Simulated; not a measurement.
# SrO (Fm-3m): Sn_Sr, q = +2, part 2 of 2

One charge state (+2) of a substitutional impurity in SrO (Fm-3m), run in a cell of 54 host atoms with 1 Sr taken out and 1 Sn put in.

Plane-wave PAW DFT, r2SCAN; relaxation and single points of a defect supercell at fixed charge in a uniform background.

So far: The starting structure; Relaxation, r2SCAN.

### Step 3. Levels and charges at this geometry

Level of this step: plane-wave PAW DFT, r2SCAN; single point of a charged defect supercell on the structure relaxed with r2SCAN; PAW set soft_1.

Defect states can disperse in a cell of this size, so the energy is taken again at a 2×2×2 shifted mesh, on the relaxed structure. This run also reports how far each state near the gap is spread.

The sampling is now a 2×2×2 shifted mesh.

qp2.point/input.yaml reads:

```yaml
crystal:
  checkpoint: "../qp2.relax.run"
  host: checkpoint
total_charge: 2
basis:
  ecutwfc: 500
  xc_grid: 2
hamiltonian:
  xc: r2scan
  pseudopotentials: { kind: paw, paw: { folder: soft_1 } }
kpoints:
  mp_grid: { grid: [2, 2, 2], shift: [0.5, 0.5, 0.5] }
scf:
  occupations: { method: fermi_dirac, width: 0.01 }
  max_iter: 100
output:
  forces: true
  eigenvalues: true
  charged_corrections:
    epsilon: 3.86
    static_epsilon: 21.43
    defect_position: [0.5, 0.5, 0.5]
  eigenstates: { localisation: true }
  populations: true
  band_densities: [{ bands: [v1, v1] }, { bands: [c1, c1] }]
  write_density: true
  write_potential: true
  volumetric_format: npy
  elf: true
checkpoint:
  read: "../qp2.relax.run"
  write: "../qp2.point.run"
  compress: false
  write_wavefunctions: false
  write_every: 100000
```

Launch:

```
> dft run input.yaml --threads 4 --pin off --max-ram 15073MiB --backend cpu --events-out ev --progress --plain --runs-dir out
```

Numbers of over 12 decimals in the logs are rounded to 6 here.

Log:

```text
[...]
crystal.checkpoint: the structure is that of <dir>, a `relax` run, at its step 6: its result, under r2scan at a charge of 2 e; 54 atoms read, 0 with a starting moment; crystal.structure_sha256 for this input is
[...]
Crystal: 54 atoms, lattice volume = 927.516 Å³
Basis set: ecut = 500 eV, 23505 PW (Γ), exchange–correlation on 160×160×160 points (8 copies of the dense FFT grid, shifted against one another)
Bands: 271, of which v1, the nominal top of the filled ones, is band 217 counted from 1 (216 counted from 0)
Symmetry: 1 space group operations
[...]
k-points: 4 of 8 (time reversal used)
[...]
Stability of the state it starts from, as read at its close in the unpolarized treatment: not read negative (Ritz values of 1 − χ₀K, real part plus size of imaginary part, from 1.1 to 2.1, by its mixing steps under no symmetry)
[...]
SCF iter   1: F=—  HF=-113929.985672 eV  |F-HF|=—  |Δ(HF+E_count)|=         —  Δρ=5.20e-4  dr2=2.58e-3  dr2_τ=1.31e-4  ethr=2.88e-7  ⟨swp⟩=8.8  Hψ=10475  notcnv=0  defer=36
eigensolver tolerance schedule calibrated: the retry pair's looser diagonalisation under-reported the residual by θ = 0.52 (0.13/decade); [...]
[...]
SCF iter   2: F=—  HF=-113929.985153 eV  |F-HF|=—  |Δ(HF+E_count)|=   5.20e-4  Δρ=2.57e-4  dr2=2.89e-4  dr2_τ=9.97e-5  ethr=2.88e-7  ⟨swp⟩=2.0  Hψ=1984  notcnv=0  defer=26
[...]
SCF iter   6: F=-113929.986798 eV  HF=-113929.986798 eV  |F-HF|=1.95e-9  |Δ(HF+E_count)|=   7.93e-8  Δρ=1.93e-6  dr2=2.37e-8  dr2_τ=4.81e-9  ethr=1.41e-11  ⟨swp⟩=22.0  Hψ=10591  notcnv=0
SCF 1 converged in 6 iterations: F = -113929.986798 eV  dr2 = 2.37e-8
[...]
SCF converged after 6 iterations
Free energy (F): -113929.986798 eV
[...]
Internal energy: -113929.986798 eV  (E = F + TS)
E sigma→0 (E₀):  -113929.986798 eV
Fermi energy:    9.342376 eV
[...]
--- Forces (eV/Å), atoms counted from 1 ---
  atom   1  Sr    -0.00103156    -0.00061283    -0.00075100
  atom   2  O      0.00019869    -0.00009749    -0.00007662
  [... 18 atoms left out ...]
  atom  21  Sr     0.00298196     0.00397282     0.00281181
  [... 3 atoms left out ...]
  atom  25  Sr     0.00294950     0.00321266     0.00370069
  [... 1 atom left out ...]
  atom  27  Sn    -0.00126170    -0.00081177    -0.00065237
  [... 2 atoms left out ...]
  atom  30  O     -0.00113683    -0.00053598    -0.01384628
  [... 3 atoms left out ...]
  atom  34  O     -0.00053351    -0.01349177    -0.00078891
  [... 1 atom left out ...]
  atom  36  O      0.01370161     0.00059829     0.00022942
  [... 2 atoms left out ...]
  atom  39  Sr     0.00480609    -0.00504391     0.00007379
  [... 6 atoms left out ...]
  atom  46  O     -0.01385643     0.00016594    -0.00095156
  [... 1 atom left out ...]
  atom  48  O     -0.00037036     0.01455492    -0.00022248
  [... 3 atoms left out ...]
  atom  52  O      0.00009743     0.00026702     0.01416093
  [... 2 atoms left out ...]
  max |Σ_I F_I| component: 5.69e-3 eV/Å
--- Charged-cell corrections in eV (Makov–Payne, q = +2.000 e, ε = 3.860 of the electrons, 21.430 with the ions) ---
[...]
E_corr1          = +2.209667  (monopole, q²α_M/2εL)
  F Makov-Payne    = n/a  (the rows are of the electrons' constant alone; dft place-levels tells what screens the charge)
[...]
--- Band table (eV) ---
[...]
[... further k-points left out ...]
--- Löwdin populations: 54 sites ---
  site symbol       q [e]
     0     Sr      8.3312
     1      O      7.3570
  [... 18 atoms left out ...]
    20     Sr      8.3216
  [... 3 atoms left out ...]
    24     Sr      8.3215
  [... 1 atom left out ...]
    26     Sn     12.4914
  [... 2 atoms left out ...]
    29      O      7.1831
  [... 3 atoms left out ...]
    33      O      7.1830
  [... 1 atom left out ...]
    35      O      7.1831
  [... 2 atoms left out ...]
    38     Sr      8.3215
  [... 6 atoms left out ...]
    45      O      7.1831
  [... 1 atom left out ...]
    47      O      7.1830
  [... 3 atoms left out ...]
    51      O      7.1831
  [... 2 atoms left out ...]
  spilling = 0.016785 (of n_electrons = 434.000000)
--- Band densities, each state counted as filled ---
  window                                       electrons  max residual (eV)  cut levels
  bands: [v1, v1]                               2.000000             3.0e-9           1
  bands: [c1, c1]                               2.000000             3.9e-4           0
```

Wall time 2.2 min (4 threads of Arm Neoverse V1, shared host); peak memory 5.7 GiB.

Under r2SCAN at a 2×2×2 shifted mesh the largest force component on this structure is 0.01 eV/Å.

States next to the filling edge at the first k-point, on the run's own zero (eigenstates.tsv). The participation number counts the atoms that a state is spread over, of 54; bands count from 0.

| spin | band | energy (eV) | occupation | participation | largest share on | share |
| --- | --- | --- | --- | --- | --- | --- |
| both | 211 | 7.444 | 2.00 | 18.9 | O54 | 0.08 |
| both | 212 | 7.454 | 2.00 | 16.7 | O50 | 0.10 |
| both | 213 | 7.454 | 2.00 | 16.9 | O28 | 0.10 |
| both | 214 | 7.455 | 2.00 | 16.1 | O10 | 0.09 |
| both | 215 | 7.538 | 2.00 | 18.5 | O18 | 0.07 |
| both | 216 | 7.538 | 2.00 | 18.5 | O26 | 0.07 |
| both | 217 | 11.139 | 0.00 | 17.0 | Sn27 | 0.18 |
| both | 218 | 11.827 | 0.00 | 44.0 | Sr13 | 0.04 |
| both | 219 | 11.828 | 0.00 | 44.0 | Sr5 | 0.04 |
| both | 220 | 11.899 | 0.00 | 43.1 | Sr5 | 0.04 |
| both | 221 | 12.305 | 0.00 | 46.8 | Sr3 | 0.03 |

Under r2SCAN at the first k-point of a 2×2×2 shifted mesh, the highest filled state is spread over 18 of 54 atoms, and the lowest empty one, 3.60 eV above it, is spread over 17 of 54 atoms.

Löwdin populations of the atoms near the centre, and their excess over far atoms of the same element, which can also hold differences between inequivalent host sites (the log counts sites from 0):

| atom | distance from the centre (Å) | electrons | excess |
| --- | --- | --- | --- |
| Sn27 | 0.01 | 12.491 | - |
| O46 | 2.18 | 7.183 | -0.182 |
| O30 | 2.18 | 7.183 | -0.182 |
| O48 | 2.18 | 7.183 | -0.182 |
| O34 | 2.19 | 7.183 | -0.182 |
| O52 | 2.19 | 7.183 | -0.182 |
| O36 | 2.19 | 7.183 | -0.182 |
| Sr21 | 3.63 | 8.322 | -0.005 |

Smooth density of the highest filled band in the ac plane at fractional y = 0.500, through the centre, with atoms of Sr and Sn within 0.45 Å of it.

Values in units of 1e-3 Å⁻³, 13 rows by 16 columns, each cell a mean:
```
0.1 0.1 0.2 0.6 1.4 0.6 0.2 0.2 0.1 0.3 0.3 0.2 0.5 0.3 0.4 0.5
0.2 0.4 0.7 0.6 0.7 0.8 0.4 1.3 0.2 0.2 0.3 0.3 1.9 1.0 0.3 0.3
0.6 0.4 0.8 0.4 0.1 0.1 0.1 0.3 0.9 0.5 0.4 0.6 0.4 1.0 1.7 0.4
1.0 1.2 0.4 0.1 0.0 0.1 0.1 0.1 0.1 0.1 0.4 1.2 0.9 0.4 0.5 0.2
0.2 0.5 0.4 0.1 0.1 0.1 0.1 0.1 0.0 0.0 0.0 0.3 0.5 0.3 0.3 0.3
0.2 0.6 1.0 0.1 0.1 0.1 0.0 0.0 0.0 0.0 0.0 0.1 0.8 0.6 0.2 0.2
0.2 0.1 0.5 0.7 0.1 0.0 0.0 0.0 0.0 0.0 0.1 0.1 0.3 0.7 0.5 0.1
0.2 0.2 0.3 0.6 0.2 0.0 0.0 0.0 0.0 0.0 0.1 0.2 0.1 0.4 0.7 0.2
0.2 0.3 0.2 0.6 0.7 0.2 0.0 0.0 0.1 0.1 0.1 0.1 0.1 0.3 0.9 0.5
0.5 0.6 0.8 0.5 1.3 0.8 0.2 0.4 0.1 0.1 0.1 0.1 0.1 0.3 0.8 1.3
0.4 0.8 1.4 0.7 0.4 0.4 0.3 1.0 0.5 0.2 0.2 0.2 0.4 0.7 0.6 0.4
0.4 0.3 0.5 1.8 0.5 0.2 0.2 0.1 0.7 0.6 0.6 1.1 0.4 0.7 0.3 0.2
0.3 0.4 0.2 0.5 0.4 0.2 0.3 0.2 0.1 0.2 0.3 1.0 0.9 0.3 0.2 0.1
```
Columns run along a (10.9 Å), rows up along c (10.9 Å). Atoms in or near the plane, at fractional coordinates: Sr at (0.17, 0.17), Sr at (0.17, 0.50), Sr at (0.17, 0.83), Sr at (0.50, 0.17), Sn at (0.50, 0.50), Sr at (0.50, 0.83), Sr at (0.83, 0.17), Sr at (0.83, 0.50), Sr at (0.83, 0.83).

Smooth density of the lowest empty band in the ac plane at fractional y = 0.500, through the centre, with atoms of Sr and Sn within 0.45 Å of it.

Values in Å⁻³, 13 rows by 16 columns, each cell a mean:
```
 0.000  0.000  0.000  0.001  0.001  0.001  0.000  0.000  0.000  0.000  0.000  0.000  0.000  0.000  0.000  0.000
 0.000  0.001  0.001  0.001  0.001  0.001  0.000  0.001  0.001  0.000  0.000  0.000  0.000  0.000  0.000  0.000
 0.001  0.001  0.001  0.005  0.001  0.000  0.000  0.003  0.004  0.000  0.001  0.001  0.000  0.000  0.000  0.000
 0.001  0.001  0.001  0.001  0.001  0.000  0.000  0.000  0.001  0.000  0.001  0.001  0.001  0.000  0.000  0.000
 0.000  0.001  0.001  0.000  0.000  0.003  0.015  0.019  0.006  0.000  0.000  0.001  0.001  0.000  0.000  0.000
 0.000  0.000  0.001  0.001  0.000  0.007  0.054  0.056  0.051  0.017  0.001  0.000  0.001  0.000  0.000  0.000
 0.000  0.001  0.002  0.005  0.001  0.002  0.037  0.031 -0.006  0.060  0.010  0.000  0.004  0.003  0.001  0.000
 0.000  0.000  0.000  0.000  0.000  0.000  0.004  0.034  0.057  0.058  0.015  0.001  0.000  0.000  0.000  0.000
 0.000  0.000  0.000  0.001  0.001  0.001  0.000  0.001  0.006  0.009  0.003  0.000  0.000  0.001  0.001  0.001
 0.000  0.000  0.000  0.000  0.001  0.001  0.000  0.002  0.001  0.000  0.000  0.000  0.002  0.001  0.001  0.001
 0.000  0.000  0.000  0.000  0.000  0.000  0.000  0.002  0.004  0.000  0.001  0.001  0.003  0.002  0.000  0.000
 0.000  0.000  0.000  0.000  0.000  0.000  0.000  0.001  0.001  0.000  0.001  0.001  0.001  0.001  0.001  0.000
 0.000  0.000  0.000  0.000  0.000  0.000  0.000  0.000  0.000  0.000  0.000  0.001  0.001  0.000  0.000  0.000
```
Columns run along a (10.9 Å), rows up along c (10.9 Å). Atoms in or near the plane, at fractional coordinates: Sr at (0.17, 0.17), Sr at (0.17, 0.50), Sr at (0.17, 0.83), Sr at (0.50, 0.17), Sn at (0.50, 0.50), Sr at (0.50, 0.83), Sr at (0.83, 0.17), Sr at (0.83, 0.50), Sr at (0.83, 0.83).

Valence density in the ac plane at fractional y = 0.500, through the centre, with atoms of Sr and Sn within 0.45 Å of it. It is the smooth field of the valence electrons, not physical close to the nuclei.

Values in units of 1e0 e/Å³, 13 rows by 16 columns, each cell a mean:
```
0.1 0.3 0.4 0.1 0.1 0.1 0.2 0.4 0.2 0.1 0.1 0.2 0.4 0.3 0.1 0.1
0.1 1.3 2.2 1.3 0.2 0.1 0.7 2.2 1.7 0.4 0.1 0.3 1.9 2.0 0.8 0.1
0.1 0.5 1.9 2.3 0.6 0.1 0.2 1.5 2.3 1.2 0.1 0.1 1.0 2.1 1.9 0.3
0.1 0.1 0.2 0.6 0.3 0.1 0.1 0.2 0.5 0.4 0.1 0.1 0.1 0.4 0.5 0.2
0.1 0.1 0.1 0.1 0.1 0.1 0.2 0.2 0.1 0.1 0.1 0.1 0.2 0.1 0.1 0.1
0.1 1.1 1.7 0.7 0.1 0.2 0.5 3.0 1.7 0.2 0.1 0.3 1.5 1.5 0.4 0.1
0.1 0.9 2.2 2.2 0.5 0.1 0.4 5.2 8.1 1.2 0.1 0.2 1.5 2.2 1.7 0.2
0.1 0.1 0.7 1.2 0.5 0.1 0.1 0.4 1.6 0.7 0.2 0.1 0.2 1.0 1.0 0.2
0.1 0.1 0.1 0.1 0.1 0.1 0.1 0.1 0.1 0.2 0.1 0.1 0.1 0.1 0.1 0.1
0.1 0.7 1.0 0.3 0.1 0.1 0.4 1.1 0.5 0.1 0.1 0.2 1.0 0.8 0.2 0.1
0.1 1.2 2.3 1.9 0.3 0.1 0.6 2.3 2.1 0.7 0.1 0.2 1.9 2.2 1.3 0.1
0.1 0.2 1.4 1.9 0.6 0.1 0.1 0.9 1.9 1.1 0.1 0.1 0.5 1.7 1.6 0.3
0.1 0.1 0.1 0.2 0.1 0.1 0.1 0.1 0.2 0.2 0.1 0.1 0.1 0.1 0.2 0.1
```
Columns run along a (10.9 Å), rows up along c (10.9 Å). Atoms in or near the plane, at fractional coordinates: Sr at (0.17, 0.17), Sr at (0.17, 0.50), Sr at (0.17, 0.83), Sr at (0.50, 0.17), Sn at (0.50, 0.50), Sr at (0.50, 0.83), Sr at (0.83, 0.17), Sr at (0.83, 0.50), Sr at (0.83, 0.83).

From the caveats of place-levels on the r2SCAN run of this state at a 2×2×2 shifted mesh, each cut to its opening words:

- charge +2: it parts from the run at its places by a charge that spreads by about 3.1 Å along one vector (1.5 Å or more is wide), by its potential at epsilon 3.86, taken [...]
- charge +2: its alignment with the host at atomic sites is doubtful: the cell is too small to show whether the defect's potential has decayed: take a larger one

### Step 4. What came out

| Quantity | Value |
| --- | --- |
| charge | +2 |
| total moment | none, the run has no spin polarisation |
| energy gained in the first finished relaxation of this state as set up | 3.54 eV, from the randomly displaced start |
| largest displacement from the ideal sites | 0.40 Å |
| neighbours of Sn27 | O 2.18, O 2.18, O 2.18, O 2.18, O 2.18, O 2.18 Å |
| move of Sn27 off its site | 0.00 Å |
| highest filled state at the first k-point | spread over 18 of 54 atoms |
| lowest empty state at the first k-point | 3.60 eV above it, spread over 17 of 54 atoms |

What this shows: At charge +2 the cell relaxes by 3.54 eV from its start (a figure that depends in part on that start) in its first finished relaxation; after the last one (r2SCAN) atoms stand up to 0.40 Å from the ideal sites; at the first k-point the highest filled state is spread over 18 of 54 atoms and the lowest empty one lies 3.60 eV above it. place-levels (r2SCAN) holds charge +2 at 0 μB, and puts (+2/+1) at 2.46 eV (no change of the lowest state) above the valence top, with a gap of 3.80 eV. The energy fell by 3.538 eV from the randomly displaced start; against the sites as typed, O48 ends farthest off, by 0.40 Å, once the mean shift is taken out. Against a neutral run at the same places, place-levels reads the difference in charge as wide (3.08 Å where it is widest against the cell, wide from 1.55 Å); the carrier so read can be that of either run. What this leaves open: r2SCAN makes the gap too small and tends to spread out bound carriers; spin–orbit coupling, which can matter with heavy atoms, is left out.

[Logs are printed without paths, hosts, clocks, repeated set-up lines and the standing remarks that a program may print on its own settings, such as how far it seeks lower states.]

[Hosts, paths, dates, database ids (printed as entryN), source tags and the programs' standing remarks are cut or masked in the printed files.]

[A defect's name tells the site on which it was built; relaxed atoms can leave that site.]

[For some hosts the program warned that the k-mesh of the response run may be too coarse for force constants and the static dielectric constant; such warnings are not shown here.]
